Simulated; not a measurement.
# TaSF3 (model structure) sheet: optical absorption, part 3 of 3

Wanted: the polarisability per area and the absorbance of a TaSF3 (model structure) sheet. The cell was made here by substitution or stacking, whether or not such a phase is known.

DFT, PBE, plane-wave PAW, default files, scalar-relativistic, independent-particle optical response without local fields.

So far. Step 3 (Ground state and bands): There is a gap, 0.49 eV on the path, so no carriers' term is needed.

## Step 5: Static response with local fields

Perturbation theory gives the static response with local fields and the functional's kernel, and it needs no empty bands.

This step: DFT, PBE, plane-wave PAW, default files, scalar-relativistic, static field response by perturbation theory with local fields.

input.yaml reads:

```yaml
crystal:
  lattice:
    - [4.0886493444, 0.0, 0.0]
    - [4.0886493444, 4.7679738897, 0.0]
    - [0.0, 0.0, 18.77]
  atoms:
    - { symbol: Ta, position: [0.0, 0.0, 0.5] }
    - { symbol: S, position: [0.5, 0.5, 0.5] }
    - { symbol: F, position: [0.0, 0.0, 0.6004934775] }
    - { symbol: F, position: [0.5, 0.0, 0.5] }
    - { symbol: F, position: [0.0, 0.0, 0.3995065225] }
  periodic: [true, true, false]
kpoints:
  mp_grid: { grid: [9, 9, 1] }
scf:
  occupations: { method: fixed }
hamiltonian:
  xc: pbe
  pseudopotentials: { kind: paw }
dielectric: {}
```

Run with:

```console
> dft run input.yaml --threads 4 --pin off --max-ram 8192MiB --backend cpu --events-out ev --progress --plain --runs-dir out
```

Numbers of over 12 decimals in the logs are rounded to 6 here.

What it wrote:

```text
[...]
Warning: crystal.symmetry: narrowed to the stabiliser of the run's FFT grids — unitary ops 8 → 4. A dielectric: run reduces its k-points by its symmetry operations and, unless it solves one direction alone, fills in the field directions that it does not solve by them, which is exact only for operations that map its FFT grids onto themselves: under any other, a row that it fills in would bear another direction's share of the grids' error, or an atom's Born charges a like atom's. Excluded: 4 operations. The run can therefore solve more perturbations, solve them on more k-points, or both, and cost more. [rest of the remark cut]
[...]
Crystal: 5 atoms, lattice volume = 611.058 Å³
Basis set: ecut = 420 eV, 11915 PW (Γ), exchange–correlation on 60×120×432 points (8 copies of the dense FFT grid, shifted against one another)
Bands: 25, of which v1, the nominal top of the filled ones, is band 20 counted from 1 (19 counted from 0)
Symmetry: 8 space group operations
k-points: 41 of 81 (irreducible under 1 space group operation, time reversal used)
[...]
SCF iter   1: F=—  HF=-13262.997432 eV  |F-HF|=—  |Δ(HF+E_count)|=         —  Δρ=2.17e-3  dr2=4.72e-2  ethr=1.77e-3  ⟨swp⟩=7.0  Hψ=5703  notcnv=0  defer=103
[...]
SCF iter  10: F=-13262.993974 eV  HF=-13262.993974 eV  |F-HF|=8.91e-11  |Δ(HF+E_count)|=  9.80e-10  Δρ=1.10e-7  dr2=3.57e-11  ethr=1.00e-12  ⟨swp⟩=19.1  Hψ=6399  notcnv=0
SCF 1 converged in 10 iterations: F = -13262.993974 eV  dr2 = 3.57e-11
[...]
DFPT response loops at Γ: preconditioner auto → none (the input reference at scf.mixing.eps_inf says where Resta's filter doesn't serve); β = 0.50; Broyden in place of MSR1
── the response to a field inside a basis, on 30×20×2 k-points: an SCF that follows is theirs, and a resumed run solves both again ──
Bands: 21, of which v1, the nominal top of the filled ones, is band 20 counted from 1 (19 counted from 0)
k-points: 300 of 1200 (irreducible under 2 space group operations, time reversal used)
[...]
Eigensolver: Dense (300 Hₖ)
SCF iter   1: F=—  HF=-13262.988752 eV  |F-HF|=—  |Δ(HF+E_count)|=         —  Δρ=1.16e-4  dr2=5.82e-5  ethr=1.00e-1
[...]
SCF iter   5: F=-13262.988741 eV  HF=-13262.988741 eV  |F-HF|=1.28e-8  |Δ(HF+E_count)|=   9.52e-8  Δρ=1.55e-6  dr2=1.43e-8  ethr=1.24e-9
SCF 1 converged in 5 iterations: F = -13262.988741 eV  dr2 = 1.43e-8
[...]
SCF converged after 10 iterations
Free energy (F): -13262.993974 eV
[...]
Internal energy: -13262.993974 eV  (E = F + TS)
E sigma→0 (E₀):  -13262.993974 eV
Fermi energy:    -7.710677 eV
[...]
--- Band table (eV; the first three rows and the last of 41) ---
  k-point 0: bands = [... 16 lower, -11.1053, -8.7122, -8.0970, -7.7107, -7.2230, -5.3055, -5.0326, -4.9394, ... 1 higher]
  k-point 1: bands = [... 16 lower, -11.1035, -9.3123, -8.2048, -8.0884, -6.6076, -5.1563, -5.0301, -4.4918, ... 1 higher]
  k-point 2: bands = [... 16 lower, -11.0996, -10.3658, -8.7341, -8.0717, -5.7403, -5.0237, -4.7419, -4.0233, ... 1 higher]
  k-point 40: bands = [... 16 lower, -11.1061, -11.0828, -8.8957, -7.9490, -4.1505, -4.1491, -3.6503, -0.3378, ... 1 higher]
--- Dielectric response (ions clamped): 3 representative field directions + reference, inside a basis on a mesh of 1200 k-points (Σ response iterations 15) ---
  ε∞ (high-frequency dielectric tensor):
        1.395051     0.000000    -0.000000
        0.000000     4.273363     0.000000
       -0.000000     0.000000     1.099342
  α∞ (the layer's polarisability for a field applied outside it; Å, Gaussian; ε∞ is over the cell's 31.345 Å):
        0.985399     0.000000    -0.000000
        0.000000     8.164946     0.000000
       -0.000000     0.000000     0.247794
  Born effective charges Z* (e; rows j = field, columns β = displacement):
    site 0:
         5.15598   -0.00000   -0.00000
         0.00000   17.32690    0.00000
        -0.00000    0.00000    1.76962
    site 1:
        -0.47717    0.00000    0.00000
        -0.00000  -12.27170   -0.00000
         0.00000    0.00000   -0.10233
    site 2:
        -0.50158   -0.00000    0.00000
        -0.00000   -1.48254   -0.00000
         0.00000   -0.00000   -0.76668
    site 3:
        -3.67566   -0.00000    0.00000
         0.00000   -2.09012   -0.00000
         0.00000   -0.00000   -0.13393
    site 4:
        -0.50158   -0.00000    0.00000
         0.00000   -1.48254   -0.00000
         0.00000   -0.00000   -0.76668
  Z* charge neutrality: 2.710e-3 e pre-enforcement
  solved inside a basis spanned on kpoints, on 30×20×2 k-points, its susceptibility summed on 34×22×2: ε∞ is read to err by 2.6e-2, Z* by 1.4e-1 e (field_mesh: kpoints solves on kpoints); Z* is corrected for what the basis lacks
```

Wall time 3.5 min (4 threads of Intel Xeon 6975P-C (Granite Rapids), shared host); peak memory 4.3 GiB; 13 min of CPU time.

This step gave:

| Item | Value |
| --- | --- |
| static polarisability along x | 0.9854 Å |

Polarisability per area with local fields (Å):

```
0.99 0.00 0.00
0.00 8.16 0.00
0.00 0.00 0.25
```

Diagonal elements. Born, by row:

```
atom  Z*xx (e)  Z*yy (e)  Z*zz (e)
 Ta1     5.156     17.33      1.77
  S2    -0.477    -12.27    -0.102
  F3    -0.502    -1.483    -0.767
  F4    -3.676     -2.09    -0.134
  F5    -0.502    -1.483    -0.767
```

The principal values of the polarisability per area with local fields are 0.25, 0.99 and 8.16 Å.

## Step 6: What came out

| Item | Value |
| --- | --- |
| gap on the path | 0.488 eV |
| least direct gap on the path | 0.488 eV |
| static polarisability along x | 1.07 Å |
| onset (0.5 % absorbance, or the direct gap if higher) | 1.54 eV |
| strongest absorbance peak | 10.5 eV |
| peak absorbance | 12.1 % |
| static polarisability along x (static response with local fields) | 0.985 Å |

What this shows: At this level (PBE, independent particles) the TaSF3 sheet has a static in-plane polarisability of 1.07 Å (0.99 Å with local fields) and absorbs 0.6 % of green light at normal incidence (E ∥ x). The gap on the path is direct, 0.49 eV. The absorbance passes 0.5 % only at 1.54 eV, 1.05 eV above the least direct gap: the lowest transitions are weak or forbidden for this polarisation, or few states take part. In the base run the highest peak of the absorbance is 12.1 % of normally incident light, at 10.51 eV (E ∥ x, up to 20 eV). With local fields and the functional's kernel the static response is 0.985 against 1.07 for independent particles (-8 %). In the base spectrum excitons and phonon-assisted transitions are missing, and so are local fields; PBE gaps are as a rule too small, which pulls the onset down and the polarisability up. In the base run ε includes the program's bounded estimate of what the bands above those summed add. Spin-orbit coupling is left out although heavy atoms are present. In the base run the cell is 18.8 Å high, and the in-plane polarisability is (ε − 1) times that height over 4π; a run in another cell uses its own height.

[Logs are printed without paths, hosts, clocks, repeated set-up lines and the standing remarks that a program may print on its own settings, such as how far it seeks lower states.]

[Hosts, paths, dates, database ids (printed as entryN), source tags and the programs' standing remarks are cut or masked in the printed files.]
